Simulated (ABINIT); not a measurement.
# Beyond one shot: CsHgF3 (Pm-3m), part 3 of 3

Aim: iterate the self-energy on CsHgF3 (Pm-3m) and follow the gap from cycle to cycle.

ABINIT 10.8.3; LDA and many-body steps on it, plane waves. Known limits of the many-body steps: not at the basis limit; d shell near the gap, gap tends to lie low; no spin-orbit coupling; coarse k mesh.

So far. Step 10 (evGW, cycle 1): Against G0W0 in ABINIT (2×2×2 mesh, 88 bands, screening to 106.1 eV, Godby-Needs plasmon pole), the gap moves by +0.863 eV. Step 13 (evGW, cycle 2): Against the cycle before, the gap moves by +0.114 eV.

### 15. Screening, 2×2×2 mesh, 88 bands, screening to 106.1 eV

This step: RPA screening on LDA from quasiparticle energies, plane waves, norm-conserving pseudopotentials.

run.abi

```
acell 3*1.0 Angstrom
rprim 
  4.570000000000 0.000000000000 0.000000000000
  0.000000000000 4.570000000000 0.000000000000
  0.000000000000 0.000000000000 4.570000000000
ntypat 3
znucl 55 80 9
natom 5
typat 1 2 3 3 3
xred 
  0.000000000000 0.000000000000 0.000000000000
  0.500000000000 0.500000000000 0.500000000000
  0.000000000000 0.500000000000 0.500000000000
  0.500000000000 0.000000000000 0.500000000000
  0.500000000000 0.500000000000 0.000000000000
pp_dirpath "pseudos"
pseudos "Cs.upf, Hg.upf, F.upf"
ecut 36
ngkpt 2 2 2
nshiftk 1
shiftk 0 0 0
kptopt 1
chksymbreak 0
istwfk *1
occopt 1
irdwfk 1
optdriver 3
nband 88
ecuteps 3.9
inclvkb 2
awtr 1
symchi 1
irdqps 1
gwcalctyp 10
nqptdm 3
qptdm 
  0.5000000000 0.0000000000 0.0000000000
  0.5000000000 0.5000000000 0.0000000000
  0.5000000000 0.5000000000 0.5000000000
indata_prefix "in"
outdata_prefix "out"
tmpdata_prefix "tmp"
```

mrgscr.stdin

```
2
merged
q0_SCR
out_SCR
1
```

Started as:

```sh
$ OMP_NUM_THREADS=1 mpirun -n 8 abinit run.abi > log; mrgscr < mrgscr.stdin
```

Numbers of over 12 decimals in the logs are rounded to 6 here.

What it wrote:

```text
.Version 10.8.3 of ABINIT. v10.8.2 released Aug 2026.

 Symmetries : space group Pm -3 m (#221); Bravais cP (primitive cubic)
[... echo of the input left out ...]
== DATASET  1 ==================================================================
-   mpi_nproc: 8, omp_nthreads: 1 (-1 if OMP is not activated)

--- !DatasetInfo
iteration_state: {dtset: 1, }
dimensions: {natom: 5, nkpt: 4, mband: 88, nsppol: 1, nspinor: 1, nspden: 1, mpw: 6704, }
cutoff_energies: {ecut:  36.0, pawecutdg:  -1.0, }
[...]
q-point number  1        q = ( 0.500000, 0.000000, 0.000000) [r.l.u.]
--------------------------------------------------------------------------------
[... chi0 elements left out ...]
  Average fulfillment of the sum rule on Im[epsilon] for q-point    2 :     54.42  [%]

--------------------------------------------------------------------------------
  q-point number  2        q = ( 0.500000, 0.500000, 0.000000) [r.l.u.]
--------------------------------------------------------------------------------
[... chi0 elements left out ...]
  Average fulfillment of the sum rule on Im[epsilon] for q-point    3 :     50.89  [%]

 [... 1 further q-points ...]
```

The job ended after 12 s (8 MPI ranks of Arm Neoverse N1, shared host; peak memory 1.3 GiB; 96 s of CPU time).

This step gave:

```
plasma frequency                    : 26.88 eV
plane waves in the screening matrix : 251
```

This screening reads the quasiparticle levels of the cycle before.

### 16. evGW, cycle 3

This step: evGW on LDA, plane waves, norm-conserving pseudopotentials.

run.abi, as its differences from that of step 15:

```diff
@@ -26,12 +26,10 @@
 irdwfk 1
-optdriver 3
+optdriver 4
 nband 88
-ecuteps 3.9
-inclvkb 2
-awtr 1
-symchi 1
-irdqps 1
 gwcalctyp 10
-nqptdm 3
-qptdm 
+ecutsigx 36
+symsigma 1
+nkptgw 4
+kptgw 
+  0.0000000000 0.0000000000 0.0000000000
   0.5000000000 0.0000000000 0.0000000000
@@ -39,2 +37,11 @@
   0.5000000000 0.5000000000 0.5000000000
+bdgw 
+  9 35
+  9 35
+  9 35
+  9 35
+ecuteps 3.9
+irdscr 1
+ppmodel 1
+irdqps 1
 indata_prefix "in"
```

Started as:

```sh
$ OMP_NUM_THREADS=1 mpirun -n 8 abinit run.abi > log
```

What it wrote:

```text
.Version 10.8.3 of ABINIT. v10.8.2 released Aug 2026.

 Symmetries : space group Pm -3 m (#221); Bravais cP (primitive cubic)
[... echo of the input left out ...]
== DATASET  1 ==================================================================
-   mpi_nproc: 8, omp_nthreads: 1 (-1 if OMP is not activated)

--- !DatasetInfo
iteration_state: {dtset: 1, }
dimensions: {natom: 5, nkpt: 4, mband: 88, nsppol: 1, nspinor: 1, nspden: 1, mpw: 6704, }
cutoff_energies: {ecut:  36.0, pawecutdg:  -1.0, }
[...]
.  kptgw no:  2; Maximum DeltaE = (   0.006   0.000) for band index:  1
.  kptgw no:  3; Maximum DeltaE = (   0.007   0.001) for band index:  4
.  kptgw no:  4; Maximum DeltaE = (   0.008   0.000) for band index:  6

== END DATASET(S) ==============================================================
================================================================================

 -outvars: echo values of variables after computation  --------
           etotal      0.0000000000E+00
            nband          88
             nkpt           4
          spgroup         221
 [... the other variables as echoed above ...]

 Calculation completed.
```

Run time: 52 s. Hardware: 8 MPI ranks; peak memory 3.1 GiB.

Numbers from this step:

* quasiparticle gap on the mesh: 3.367 eV
* gap of the density functional on the mesh: 0.4452 eV
* k of the valence top: 0.5, 0.5, 0
* k of the conduction bottom: 0, 0, 0
* least direct quasiparticle gap on the computed points: 6.463 eV

Against the cycle before, the gap moves by +0.017 eV.

### 17. Screening, 2×2×2 mesh, 88 bands, screening to 106.1 eV

This step: RPA screening on LDA, plane waves, norm-conserving pseudopotentials.

run.abi, as its differences from that of step 16:

```diff
@@ -26,22 +26,13 @@
 irdwfk 1
-optdriver 4
+optdriver 3
 nband 88
+ecuteps 3.9
+inclvkb 2
+awtr 1
+symchi 1
 gwcalctyp 10
-ecutsigx 36
-symsigma 1
-nkptgw 4
-kptgw 
-  0.0000000000 0.0000000000 0.0000000000
-  0.5000000000 0.0000000000 0.0000000000
-  0.5000000000 0.5000000000 0.0000000000
-  0.5000000000 0.5000000000 0.5000000000
-bdgw 
-  9 35
-  9 35
-  9 35
-  9 35
-ecuteps 3.9
-irdscr 1
-ppmodel 1
-irdqps 1
+mbpt_sciss 3.509 eV
+nqptdm 1
+qptdm 
+  0 0 0
 indata_prefix "in"
```

What it wrote:

```text
.Version 10.8.3 of ABINIT. v10.8.2 released Aug 2026.

 Symmetries : space group Pm -3 m (#221); Bravais cP (primitive cubic)
[... echo of the input left out ...]
== DATASET  1 ==================================================================
-   mpi_nproc: 8, omp_nthreads: 1 (-1 if OMP is not activated)

--- !DatasetInfo
iteration_state: {dtset: 1, }
dimensions: {natom: 5, nkpt: 4, mband: 88, nsppol: 1, nspinor: 1, nspden: 1, mpw: 6704, }
cutoff_energies: {ecut:  36.0, pawecutdg:  -1.0, }
[...]
[... chi0 elements left out ...]
 For q-point:  0.000010 0.000020 0.000030
  dielectric constant =   2.5698
  dielectric constant without local fields =   2.7483

  Average fulfillment of the sum rule on Im[epsilon] for q-point    1 :     44.23  [%]
[... wings left out ...]
== END DATASET(S) ==============================================================
================================================================================

 -outvars: echo values of variables after computation  --------
           etotal      0.0000000000E+00
            nband          88
             nkpt           4
          spgroup         221
 [... the other variables as echoed above ...]

 Calculation completed.
```

Elapsed: 15 s, on 8 MPI ranks; peak memory 1.7 GiB; 2 min of CPU time.

Numbers from this step:

```yaml
eps_infinity_with_local_fields_on_this_mesh_along_the_program_s_q_direction: 2.570
the_same_without_local_fields: 2.748
plasma_frequency: 26.88 eV
plane_waves_in_the_screening_matrix: 251
```

This screening uses the functional's bands under a rigid shift, the mean opening of the cycle before.

### 18. Screening, 2×2×2 mesh, 88 bands, screening to 106.1 eV

This step: RPA screening on LDA from quasiparticle energies, plane waves, norm-conserving pseudopotentials.

run.abi, as its differences from that of step 17:

```diff
@@ -32,7 +32,9 @@
 symchi 1
+irdqps 1
 gwcalctyp 10
-mbpt_sciss 3.509 eV
-nqptdm 1
+nqptdm 3
 qptdm 
-  0 0 0
+  0.5000000000 0.0000000000 0.0000000000
+  0.5000000000 0.5000000000 0.0000000000
+  0.5000000000 0.5000000000 0.5000000000
 indata_prefix "in"
```

mrgscr.stdin is that of step 15.

Started as:

```sh
$ OMP_NUM_THREADS=1 mpirun -n 8 abinit run.abi > log; mrgscr < mrgscr.stdin
```

What it wrote:

```text
.Version 10.8.3 of ABINIT. v10.8.2 released Aug 2026.

 Symmetries : space group Pm -3 m (#221); Bravais cP (primitive cubic)
[... echo of the input left out ...]
== DATASET  1 ==================================================================
-   mpi_nproc: 8, omp_nthreads: 1 (-1 if OMP is not activated)

--- !DatasetInfo
iteration_state: {dtset: 1, }
dimensions: {natom: 5, nkpt: 4, mband: 88, nsppol: 1, nspinor: 1, nspden: 1, mpw: 6704, }
cutoff_energies: {ecut:  36.0, pawecutdg:  -1.0, }
[...]
q-point number  1        q = ( 0.500000, 0.000000, 0.000000) [r.l.u.]
--------------------------------------------------------------------------------
[... chi0 elements left out ...]
  Average fulfillment of the sum rule on Im[epsilon] for q-point    2 :     54.46  [%]

--------------------------------------------------------------------------------
  q-point number  2        q = ( 0.500000, 0.500000, 0.000000) [r.l.u.]
--------------------------------------------------------------------------------
[... chi0 elements left out ...]
  Average fulfillment of the sum rule on Im[epsilon] for q-point    3 :     50.92  [%]

 [... 1 further q-points ...]
```

Elapsed: 12 s, on 8 MPI ranks; peak memory 1.3 GiB.

Numbers from this step:

```yaml
plasma_frequency: 26.88 eV
plane_waves_in_the_screening_matrix: 251
```

This screening reads the quasiparticle levels of the cycle before.

### 19. evGW, cycle 4

This step: evGW on LDA, plane waves, norm-conserving pseudopotentials.

run.abi, as its differences from that of step 18:

```diff
@@ -26,12 +26,10 @@
 irdwfk 1
-optdriver 3
+optdriver 4
 nband 88
-ecuteps 3.9
-inclvkb 2
-awtr 1
-symchi 1
-irdqps 1
 gwcalctyp 10
-nqptdm 3
-qptdm 
+ecutsigx 36
+symsigma 1
+nkptgw 4
+kptgw 
+  0.0000000000 0.0000000000 0.0000000000
   0.5000000000 0.0000000000 0.0000000000
@@ -39,2 +37,11 @@
   0.5000000000 0.5000000000 0.5000000000
+bdgw 
+  9 35
+  9 35
+  9 35
+  9 35
+ecuteps 3.9
+irdscr 1
+ppmodel 1
+irdqps 1
 indata_prefix "in"
```

Started as:

```sh
$ OMP_NUM_THREADS=1 mpirun -n 8 abinit run.abi > log
```

What it wrote:

```text
.Version 10.8.3 of ABINIT. v10.8.2 released Aug 2026.

 Symmetries : space group Pm -3 m (#221); Bravais cP (primitive cubic)
[... echo of the input left out ...]
== DATASET  1 ==================================================================
-   mpi_nproc: 8, omp_nthreads: 1 (-1 if OMP is not activated)

--- !DatasetInfo
iteration_state: {dtset: 1, }
dimensions: {natom: 5, nkpt: 4, mband: 88, nsppol: 1, nspinor: 1, nspden: 1, mpw: 6704, }
cutoff_energies: {ecut:  36.0, pawecutdg:  -1.0, }
[...]
.  kptgw no:  2; Maximum DeltaE = (   0.001   0.000) for band index:  1
.  kptgw no:  3; Maximum DeltaE = (   0.001  -0.000) for band index:  3
.  kptgw no:  4; Maximum DeltaE = (   0.001   0.000) for band index:  4

== END DATASET(S) ==============================================================
================================================================================

 -outvars: echo values of variables after computation  --------
           etotal      0.0000000000E+00
            nband          88
             nkpt           4
          spgroup         221
 [... the other variables as echoed above ...]

 Calculation completed.
```

Elapsed: 54 s, on 8 MPI ranks; peak memory 3.1 GiB.

Numbers from this step:

- quasiparticle gap on the mesh: 3.37 eV
- gap of the density functional on the mesh: 0.4452 eV
- k of the valence top: 0.5, 0.5, 0
- k of the conduction bottom: 0, 0, 0
- least direct quasiparticle gap on the computed points: 6.466 eV

Against the cycle before, the gap moves by +0.003 eV.

### 20. Side by side

Times are wall times on 8 MPI ranks of Arm Neoverse N1, shared host, good to a factor of about two. A run's time includes the screening step that it read.

| run | mesh | bands | screening cutoff (eV) | DFT gap (eV) | gap on the mesh (eV) | direct (eV) | ε∞ used | time |
| --- | --- | --- | --- | --- | --- | --- | --- | --- |
| G0W0 | 2×2×2 | 88 | 106.1 | 0.445 | 2.373 | 5.123 | 3.36 | 31 s |
| evGW0, cycle 1 | 2×2×2 | 88 | 106.1 | 0.445 | 2.760 | 5.717 | 3.36 | 72 s |
| evGW0, cycle 2 | 2×2×2 | 88 | 106.1 | 0.445 | 2.625 | 5.548 | 3.36 | 71 s |
| evGW0, cycle 3 | 2×2×2 | 88 | 106.1 | 0.445 | 2.629 | 5.555 | 3.36 | 72 s |
| evGW, cycle 1 | 2×2×2 | 88 | 106.1 | 0.445 | 3.236 | 6.304 | 2.69 | 77 s |
| evGW, cycle 2 | 2×2×2 | 88 | 106.1 | 0.445 | 3.350 | 6.442 | 2.59 | 81 s |
| evGW, cycle 3 | 2×2×2 | 88 | 106.1 | 0.445 | 3.367 | 6.463 | 2.57 | 82 s |
| evGW, cycle 4 | 2×2×2 | 88 | 106.1 | 0.445 | 3.370 | 6.466 | 2.57 | 81 s |

### 21. Summary of results

```yaml
g0w0: 2.373 eV
evgw0_cycle_1: 2.760 eV
evgw0_cycle_2: 2.625 eV
evgw0_cycle_3: 2.629 eV
evgw_cycle_1: 3.236 eV
evgw_cycle_2: 3.350 eV
evgw_cycle_3: 3.367 eV
evgw_cycle_4: 3.370 eV
known_limits: not at the basis limit; d shell near the gap, gap tends to lie low; no spin-orbit coupling; coarse k mesh
```

**Reading.** Only the bands that the input lists are updated; the others, empty or deep, keep the functional's energies or take a rigid shift. The evGW loop starts from the last levels of evGW0, so its cycles and time come on top of those. evGW0 ends at 2.63 eV, +0.26 eV from G0W0, after 3 cycles that took 2.5 min beside the first screening; the last moved the gap by 0.004 eV. evGW ends at 3.37 eV, +1.00 eV from G0W0, after 4 cycles that took 5.4 min beside the first screening; the last moved the gap by 0.003 eV. The first cycle of evGW0 takes the full correction, without the factor Z, so it overshoots the one-shot value. Bands and cutoff are finite, so the gap is not at the basis limit. The miss can reach some tenths of an eV and take either sign; the mesh is an error of its own. The 2×2×2 mesh is coarse for this cell, which bears on the long-range parts of exchange and screening. This is the ideal cubic cell; many perovskites, halides above all, are cubic only on average, and local tilts or off-centring can widen the gap. In the updated screening the q = 0 part is built from Kohn-Sham bands under a rigid shift, the other q from the quasiparticle levels. A d shell, filled or nearly so, lies near the gap. One-shot GW converges very slowly in bands there, not always from below, and on a semilocal start the gap tends to come out low; starts rich in exact exchange can overshoot instead. The many-body steps are scalar-relativistic: spin-orbit coupling is not in them.

[Paths, hosts, dates, memory and timing lines, banners, echoed tables and standing remarks are left out of the program output.]

[Logs are printed without paths, hosts, clocks, repeated set-up lines and the standing remarks that a program may print on its own settings, such as how far it seeks lower states.]

[Runs of the session that timed out or met a known fault of the program may be left out.]

[Hosts, paths, dates, database ids (printed as entryN), source tags and the programs' standing remarks are cut or masked in the printed files.]

[G0W0 gaps are taken among the corrected bands and points alone; a level outside them can change the order at an edge.]

[Where the unnamed code stands beside ABINIT at settings called matched, ABINIT's density can come from a denser mesh and the files from another edition; pairs whose starting gaps differed by over 0.03 eV were left out, so agreement reads better than it is.]
